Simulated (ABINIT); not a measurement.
# Diamond (Fd-3m, 2 atoms a cell): G0W0 in ABINIT against the k mesh

Aim: move the k mesh of a G0W0 run on Diamond (Fd-3m, 2 atoms a cell) over a wide range.

Program: ABINIT 10.8.3. Level of theory: LDA and many-body steps on it, plane waves. Results are calculated unless marked as measured.

**1. Set-up**

Symmetry: Fd-3m, No. 227, cubic system. Conventional cell: a = 3.567 Å, b = 3.567 Å, c = 3.567 Å, α = 90.00°, β = 90.00°, γ = 90.00°. Nearest to C lie 4 C at 1.54 Å.

The cell and positions come from the Crystallography Open Database and are kept as given unless a step says otherwise.

**2. Empty states on the mesh, 6×6×6 mesh, 84 bands**

This step: ABINIT 10.8.3; DFT, LDA, plane waves, norm-conserving pseudopotentials.

The sums over transitions need many empty states on a uniform mesh; this step solves for them.

Contents of run.abi:

```
acell 3*1.0 Angstrom
rprim 
  -0.000000000000 1.783370000000 1.783370000000
  1.783370000000 -0.000000000000 1.783370000000
  1.783370000000 1.783370000000 0.000000000000
ntypat 1
znucl 6
natom 2
typat 1 1
xred 
  -0.000000000000 0.000000000000 0.000000000000
  0.250000000000 0.250000000000 0.250000000000
pp_dirpath "pseudos"
pseudos "C.upf"
ecut 37
ngkpt 6 6 6
nshiftk 1
shiftk 0 0 0
kptopt 1
chksymbreak 0
irdden 1
istwfk *1
nband 84
prtvol 0
optdriver 6
gwr_task "HDIAGO"
paral_kgb 0
occopt 1
indata_prefix "in"
outdata_prefix "out"
tmpdata_prefix "tmp"
```

Run with:

```sh
OMP_NUM_THREADS=1 mpirun -n 4 abinit run.abi > log
```

Output:

```text
.Version 10.8.3 of ABINIT. v10.8.2 released Aug 2026.

 Symmetries : space group Fd -3 m (#227); Bravais cF (face-center cubic)
[... echo of the input left out ...]
== DATASET  1 ==================================================================
-   mpi_nproc: 4, omp_nthreads: 1 (-1 if OMP is not activated)

--- !DatasetInfo
iteration_state: {dtset: 1, }
dimensions: {natom: 2, nkpt: 16, mband: 84, nsppol: 1, nspinor: 1, nspden: 1, mpw: 869, }
cutoff_energies: {ecut:  37.0, pawecutdg:  -1.0, }
[...]
Indirect band gap semiconductor
 Fundamental gap:     4.162 (eV)
   VBM:    10.035 (eV) at k: [ 0.0000E+00,  0.0000E+00,  0.0000E+00]
   CBM:    14.197 (eV) at k: [ 3.3333E-01,  3.3333E-01,  0.0000E+00]
 Direct gap:         5.561 (eV) at k: [ 0.0000E+00,  0.0000E+00,  0.0000E+00]

== END DATASET(S) ==============================================================
================================================================================

 -outvars: echo values of variables after computation  --------
           etotal      0.0000000000E+00
            nband          84
             nkpt          16
          spgroup         227
 [... the other variables as echoed above ...]

 Calculation completed.
```

The job ended after 6.9 s (4 MPI ranks of Arm Neoverse N1, shared host; peak memory 0.35 GiB; 27 s of CPU time).

This step gave:

```
gap                                                           : 4.162 eV
k of the valence top                                          : 0, 0, 0
k of the conduction bottom                                    : 0.3333, 0.3333, 0
least direct gap                                              : 5.561 eV
k points computed                                             : 16
lowest point of the top converged band, above the valence top : 175.9664 eV
```

On this mesh the gap is 4.162 eV.

The density comes from a self-consistent run that is not shown.

**3. Empty states on the mesh, 4×4×4 mesh, 30 bands**

Edit run.abi of step 2 so:

```diff
@@ -15,3 +15,3 @@
 ecut 37
-ngkpt 6 6 6
+ngkpt 4 4 4
 nshiftk 1
@@ -22,3 +22,3 @@
 istwfk *1
-nband 84
+nband 30
 prtvol 0
```

Output:

```text
[banner, memory and clock lines left out]
.Version 10.8.3 of ABINIT. v10.8.2 released Aug 2026.

 Symmetries : space group Fd -3 m (#227); Bravais cF (face-center cubic)
[... echo of the input left out ...]
== DATASET  1 ==================================================================
-   mpi_nproc: 4, omp_nthreads: 1 (-1 if OMP is not activated)

--- !DatasetInfo
iteration_state: {dtset: 1, }
dimensions: {natom: 2, nkpt: 8, mband: 30, nsppol: 1, nspinor: 1, nspden: 1, mpw: 869, }
cutoff_energies: {ecut:  37.0, pawecutdg:  -1.0, }
[...]
Integrated=    8.0000E+00

 === KS gaps after direct diagonalization ===
 Indirect band gap semiconductor
 Fundamental gap:     4.444 (eV)
   VBM:    10.035 (eV) at k: [ 0.0000E+00,  0.0000E+00,  0.0000E+00]
   CBM:    14.480 (eV) at k: [ 2.5000E-01,  2.5000E-01,  0.0000E+00]
 Direct gap:         5.561 (eV) at k: [ 0.0000E+00,  0.0000E+00,  0.0000E+00]

== END DATASET(S) ==============================================================

 -outvars: echo values of variables after computation  --------
           etotal      0.0000000000E+00
            nband          30
             nkpt           8
          spgroup         227
 [... the other variables as echoed above ...]

 Calculation completed.
```

Run time: 4.2 s. Hardware: 4 MPI ranks; peak memory 0.28 GiB.

This step gave:

```
gap                                                           : 4.444 eV
k of the valence top                                          : 0, 0, 0
k of the conduction bottom                                    : 0.25, 0.25, 0
least direct gap                                              : 5.561 eV
k points computed                                             : 8
lowest point of the top converged band, above the valence top : 53.2144 eV
```

On this mesh the gap is 4.444 eV.

**4. Empty states on the mesh, 8×8×8 mesh, 30 bands**

Edit run.abi of step 3 so:

```diff
@@ -15,3 +15,3 @@
 ecut 37
-ngkpt 4 4 4
+ngkpt 8 8 8
 nshiftk 1
```

Output:

```text
[banner, memory and clock lines left out]
.Version 10.8.3 of ABINIT. v10.8.2 released Aug 2026.

 Symmetries : space group Fd -3 m (#227); Bravais cF (face-center cubic)
[... echo of the input left out ...]
== DATASET  1 ==================================================================
-   mpi_nproc: 4, omp_nthreads: 1 (-1 if OMP is not activated)

--- !DatasetInfo
iteration_state: {dtset: 1, }
dimensions: {natom: 2, nkpt: 29, mband: 30, nsppol: 1, nspinor: 1, nspden: 1, mpw: 869, }
cutoff_energies: {ecut:  37.0, pawecutdg:  -1.0, }
[...]
Integrated=    8.0000E+00

 === KS gaps after direct diagonalization ===
 Indirect band gap semiconductor
 Fundamental gap:     4.142 (eV)
   VBM:    10.035 (eV) at k: [ 0.0000E+00,  0.0000E+00,  0.0000E+00]
   CBM:    14.178 (eV) at k: [ 3.7500E-01,  3.7500E-01,  0.0000E+00]
 Direct gap:         5.561 (eV) at k: [ 0.0000E+00,  0.0000E+00,  0.0000E+00]

== END DATASET(S) ==============================================================

 -outvars: echo values of variables after computation  --------
           etotal      0.0000000000E+00
            nband          30
             nkpt          29
          spgroup         227
 [... the other variables as echoed above ...]

 Calculation completed.
```

The job ended after 12 s (4 MPI ranks; peak memory 0.38 GiB; 47 s of CPU time).

Numbers from this step:

- gap: 4.142 eV
- k of the valence top: 0, 0, 0
- k of the conduction bottom: 0.375, 0.375, 0
- least direct gap: 5.561 eV
- k points computed: 29
- lowest point of the top converged band, above the valence top: 53.2144 eV

On this mesh the gap is 4.142 eV.

**5. Empty states on the mesh, 10×10×10 mesh, 30 bands**

Edit run.abi of step 4 so:

```diff
@@ -15,3 +15,3 @@
 ecut 37
-ngkpt 8 8 8
+ngkpt 10 10 10
 nshiftk 1
```

Output:

```text
[banner, memory and clock lines left out]
.Version 10.8.3 of ABINIT. v10.8.2 released Aug 2026.

 Symmetries : space group Fd -3 m (#227); Bravais cF (face-center cubic)
[... echo of the input left out ...]
== DATASET  1 ==================================================================
-   mpi_nproc: 4, omp_nthreads: 1 (-1 if OMP is not activated)

--- !DatasetInfo
iteration_state: {dtset: 1, }
dimensions: {natom: 2, nkpt: 47, mband: 30, nsppol: 1, nspinor: 1, nspden: 1, mpw: 869, }
cutoff_energies: {ecut:  37.0, pawecutdg:  -1.0, }
[...]
Integrated=    8.0000E+00

 === KS gaps after direct diagonalization ===
 Indirect band gap semiconductor
 Fundamental gap:     4.179 (eV)
   VBM:    10.035 (eV) at k: [ 0.0000E+00,  0.0000E+00,  0.0000E+00]
   CBM:    14.214 (eV) at k: [ 4.0000E-01,  4.0000E-01,  0.0000E+00]
 Direct gap:         5.561 (eV) at k: [ 0.0000E+00,  0.0000E+00,  0.0000E+00]

== END DATASET(S) ==============================================================

 -outvars: echo values of variables after computation  --------
           etotal      0.0000000000E+00
            nband          30
             nkpt          47
          spgroup         227
 [... the other variables as echoed above ...]

 Calculation completed.
```

It took 17 s on 4 MPI ranks; peak memory 0.38 GiB.

This step gave:

```yaml
gap: 4.179 eV
k_of_the_valence_top: 0, 0, 0
k_of_the_conduction_bottom: 0.4, 0.4, 0
least_direct_gap: 5.561 eV
k_points_computed: 47
lowest_point_of_the_top_converged_band_above_the_valence_top: 53.2144 eV
```

On this mesh the gap is 4.179 eV.

**6. Screening, 4×4×4 mesh, 22 bands, screening to 130.6 eV**

The RPA dielectric matrix is built and inverted for each q.

This step: RPA screening on LDA, plane waves, norm-conserving pseudopotentials.

Edit run.abi of step 5 so:

```diff
@@ -15,3 +15,3 @@
 ecut 37
-ngkpt 10 10 10
+ngkpt 4 4 4
 nshiftk 1
@@ -20,10 +20,11 @@
 chksymbreak 0
-irdden 1
 istwfk *1
-nband 30
-prtvol 0
-optdriver 6
-gwr_task "HDIAGO"
-paral_kgb 0
 occopt 1
+irdwfk 1
+optdriver 3
+nband 22
+ecuteps 4.8
+inclvkb 2
+awtr 1
+symchi 1
 indata_prefix "in"
```

Output:

```text
.Version 10.8.3 of ABINIT. v10.8.2 released Aug 2026.

 Symmetries : space group Fd -3 m (#227); Bravais cF (face-center cubic)
[... echo of the input left out ...]
== DATASET  1 ==================================================================
-   mpi_nproc: 4, omp_nthreads: 1 (-1 if OMP is not activated)

--- !DatasetInfo
iteration_state: {dtset: 1, }
dimensions: {natom: 2, nkpt: 8, mband: 22, nsppol: 1, nspinor: 1, nspden: 1, mpw: 869, }
cutoff_energies: {ecut:  37.0, pawecutdg:  -1.0, }
electrons: {nelect:   8.00000000E+00, charge:   0.00000000E+00, occopt:   1.00000000E+00, tsmear:   1.00000000E-02, }

 SCREENING: Calculation of the susceptibility and dielectric matrices

 Based on a program developped by R.W. Godby, V. Olevano, G. Onida, and L. Reining.
 Incorporated in ABINIT by V. Olevano, G.-M. Rignanese, and M. Torrent.
.Using double precision arithmetic ; gwpc =  8

[... cell and pseudopotentials left out ...]
--------------------------------------------------------------------------------

 ==== K-mesh for the wavefunctions ====
 Number of points in the irreducible wedge :     8
[... list of points left out ...]
 Together with 48 symmetry operations and time-reversal symmetry
 yields    64 points in the full Brillouin Zone.

 ==== Q-mesh for the screening function ====
 Number of points in the irreducible wedge :     8
[... list of points left out ...]
 Together with 48 symmetry operations and time-reversal symmetry
 yields    64 points in the full Brillouin Zone.

 setmesh: FFT mesh size selected  =    20x   20x   20
          total number of points  =         8000

 vcoul_init : cutoff-mode = AUXILIARY_FUNCTION
 q-points for optical limit:   1
     1)      0.000010    0.000020    0.000030

- screening: taking advantage of time-reversal symmetry
- Maximum band index for partially occupied states nbvw = 4
- Remaining bands to be divided among processors   nbcw = 18
- Number of bands treated by each node ~4

 Number of electrons calculated from density =    8.0000; Expected =    8.0000
 average of density, n =  0.104505
 r_s =    1.3170
 omega_plasma =   31.1835 [eV]

 calculating chi0 at frequencies [eV] :
  1    0.000000E+00    0.000000E+00
  2    0.000000E+00    3.118352E+01

--------------------------------------------------------------------------------
  q-point number  1        q = ( 0.000000, 0.000000, 0.000000) [r.l.u.]
--------------------------------------------------------------------------------
[... chi0 elements left out ...]
 For q-point:  0.000010 0.000020 0.000030
  dielectric constant =   7.0173
  dielectric constant without local fields =   7.4641

  Average fulfillment of the sum rule on Im[epsilon] for q-point    1 :     50.51  [%]
[... wings left out ...]
  q-point number  2        q = ( 0.250000, 0.000000, 0.000000) [r.l.u.]
--------------------------------------------------------------------------------
[... chi0 elements left out ...]
  Average fulfillment of the sum rule on Im[epsilon] for q-point    2 :     82.13  [%]

 [... 6 further q-points ...]
```

Run time: 2.3 s. Hardware: 4 MPI ranks; peak memory 0.08 GiB; 8.9 s of CPU time.

Numbers from this step:

```
ε∞ with local fields, on this mesh, along the program's q direction : 7.017
the same without local fields                                       : 7.464
plasma frequency                                                    : 31.18 eV
plane waves in the screening matrix                                 : 51
```

Local fields lower ε∞ by 6 %. On a Γ-centred mesh this coarse the value itself is usually too large, while a short band sum pulls it down.

**7. 4×4×4**

This step: G0W0 on LDA, plane waves, norm-conserving pseudopotentials.

Edit run.abi of step 6 so:

```diff
@@ -23,8 +23,17 @@
 irdwfk 1
-optdriver 3
+optdriver 4
 nband 22
+gwcalctyp 0
+ecutsigx 37
+symsigma 1
+nkptgw 2
+kptgw 
+  0.0000000000 0.0000000000 0.0000000000
+  0.2500000000 0.2500000000 0.0000000000
+bdgw 
+  2 7
+  3 6
 ecuteps 4.8
-inclvkb 2
-awtr 1
-symchi 1
+irdscr 1
+ppmodel 1
 indata_prefix "in"
```

Output:

```text
.Version 10.8.3 of ABINIT. v10.8.2 released Aug 2026.

 Symmetries : space group Fd -3 m (#227); Bravais cF (face-center cubic)
[... echo of the input left out ...]
== DATASET  1 ==================================================================
-   mpi_nproc: 4, omp_nthreads: 1 (-1 if OMP is not activated)

--- !DatasetInfo
iteration_state: {dtset: 1, }
dimensions: {natom: 2, nkpt: 8, mband: 22, nsppol: 1, nspinor: 1, nspden: 1, mpw: 869, }
cutoff_energies: {ecut:  37.0, pawecutdg:  -1.0, }
electrons: {nelect:   8.00000000E+00, charge:   0.00000000E+00, occopt:   1.00000000E+00, tsmear:   1.00000000E-02, }

 SIGMA: Calculation of the GW corrections

 Based on a program developped by R.W. Godby, V. Olevano, G. Onida, and L. Reining.
 Incorporated in ABINIT by V. Olevano, G.-M. Rignanese, and M. Torrent.
.Using double precision arithmetic ; gwpc =  8

[... cell and pseudopotentials left out ...]
--------------------------------------------------------------------------------

 ==== K-mesh for the wavefunctions ====
 Number of points in the irreducible wedge :     8
[... list of points left out ...]
 Together with 48 symmetry operations and time-reversal symmetry
 yields    64 points in the full Brillouin Zone.

 ==== Q-mesh for screening function ====
 Number of points in the irreducible wedge :     8
[... list of points left out ...]
 Together with 48 symmetry operations and time-reversal symmetry
 yields    64 points in the full Brillouin Zone.

 vcoul_init : cutoff-mode = AUXILIARY_FUNCTION
 q-points for optical limit:   1
     1)      0.000010    0.000020    0.000030
 setmesh: FFT mesh size selected  =    32x   32x   32
          total number of points  =        32768

 Number of electrons calculated from density =    8.0000; Expected =    8.0000
 average of density, n =  0.104505
 r_s =    1.3170
 omega_plasma =   31.1835 [eV]

 === KS Band Gaps ===
  >>>> For spin  1
   Minimum direct gap =   5.5609 [eV], located at k-point      :   0.0000  0.0000  0.0000
   Fundamental gap    =   4.4443 [eV], Top of valence bands at :   0.0000  0.0000  0.0000
                                       Bottom of conduction at :   0.2500  0.2500  0.0000
 SIGMA fundamental parameters:
 PLASMON POLE MODEL  1
 number of plane-waves for SigmaX                  869
 number of plane-waves for SigmaC and W             51
 number of plane-waves for wavefunctions           869
 number of bands                                    22
 number of independent spin polarizations            1
 number of spinorial components                      1
 number of k-points in IBZ                           8
 number of q-points in IBZ                           8
 number of symmetry operations                      48
 number of k-points in BZ                           64
 number of q-points in BZ                           64
 number of frequencies for dSigma/dE                 9
 frequency step for dSigma/dE [eV]                0.25
 number of omega for Sigma on real axis              0
 max omega for Sigma on real axis  [eV]           0.00
 zcut for avoiding poles [eV]                     0.10

 EPSILON^-1 parameters (SCR file):
 dimension of the eps^-1 matrix on file             51
 dimension of the eps^-1 matrix used                51
 number of plane-waves for wavefunctions           869
 number of bands                                    22
 number of q-points in IBZ                           8
 number of frequencies                               2
 number of real frequencies                          1
 number of imag frequencies                          1

 matrix elements of self-energy operator (all in [eV])

 Perturbative Calculation

--- !SelfEnergy_ee
iteration_state: {dtset: 1, }
kpoint     : [   0.000,    0.000,    0.000, ]
spin       : 1
KS_gap     :    5.561
QP_gap     :    7.288
Delta_QP_KS:    1.727
data: !SigmaeeData |
     Band     E0 <VxcDFT>   SigX SigC(E0)      Z dSigC/dE  Sig(E)    E-E0       E
        2  10.035 -16.834 -19.491   2.506   0.832  -0.202 -16.960  -0.126   9.910
        3  10.035 -16.834 -19.491   2.506   0.832  -0.202 -16.960  -0.126   9.910
        4  10.035 -16.834 -19.491   2.506   0.832  -0.202 -16.960  -0.126   9.910
        5  15.596 -15.623  -9.269  -4.433   0.834  -0.199 -14.021   1.602  17.198
        6  15.596 -15.623  -9.269  -4.433   0.834  -0.199 -14.021   1.602  17.198
        7  15.596 -15.623  -9.269  -4.433   0.834  -0.199 -14.021   1.602  17.198

--- !SelfEnergy_ee
iteration_state: {dtset: 1, }
kpoint     : [   0.250,    0.250,    0.000, ]
spin       : 1
KS_gap     :    8.578
QP_gap     :   10.268
Delta_QP_KS:    1.691
data: !SigmaeeData |
     Band     E0 <VxcDFT>   SigX SigC(E0)      Z dSigC/dE  Sig(E)    E-E0       E
        3   5.902 -16.069 -19.966   3.410   0.823  -0.215 -16.469  -0.400   5.501
        4   5.902 -16.069 -19.966   3.410   0.823  -0.215 -16.469  -0.400   5.501
        5  14.480 -14.771  -8.880  -4.355   0.839  -0.191 -13.481   1.290  15.770
        6  20.271 -13.733  -6.597  -5.502   0.833  -0.200 -12.371   1.361  21.632

== END DATASET(S) ==============================================================
================================================================================

 -outvars: echo values of variables after computation  --------
           etotal      0.0000000000E+00
            nband          22
             nkpt           8
          spgroup         227
 [... the other variables as echoed above ...]

 Calculation completed.
```

Run time: 2.2 s. Hardware: 4 MPI ranks; peak memory 0.1 GiB.

Numbers from this step:

* G0W0 gap on the points computed: 5.860 eV
* starting gap on the mesh: 4.444 eV
* k of the valence top: 0, 0, 0
* k of the conduction bottom: 0.25, 0.25, 0
* Z at the valence top: 0.832
* Z at the conduction bottom: 0.839
* least direct G0W0 gap on the computed points: 7.288 eV

(Part 1 of 2 ends here.)

[Paths, hosts, dates, memory and timing lines, banners, echoed tables and standing remarks are left out of the program output.]

[Logs are printed without paths, hosts, clocks, repeated set-up lines and the standing remarks that a program may print on its own settings, such as how far it seeks lower states.]

[Runs of the session that timed out or met a known fault of the program may be left out.]

[Hosts, paths, dates, database ids (printed as entryN), source tags and the programs' standing remarks are cut or masked in the printed files.]

[G0W0 gaps are taken among the corrected bands and points alone; a level outside them can change the order at an edge.]

[Where the unnamed code stands beside ABINIT at settings called matched, ABINIT's density can come from a denser mesh and the files from another edition; pairs whose starting gaps differed by over 0.03 eV were left out, so agreement reads better than it is.]
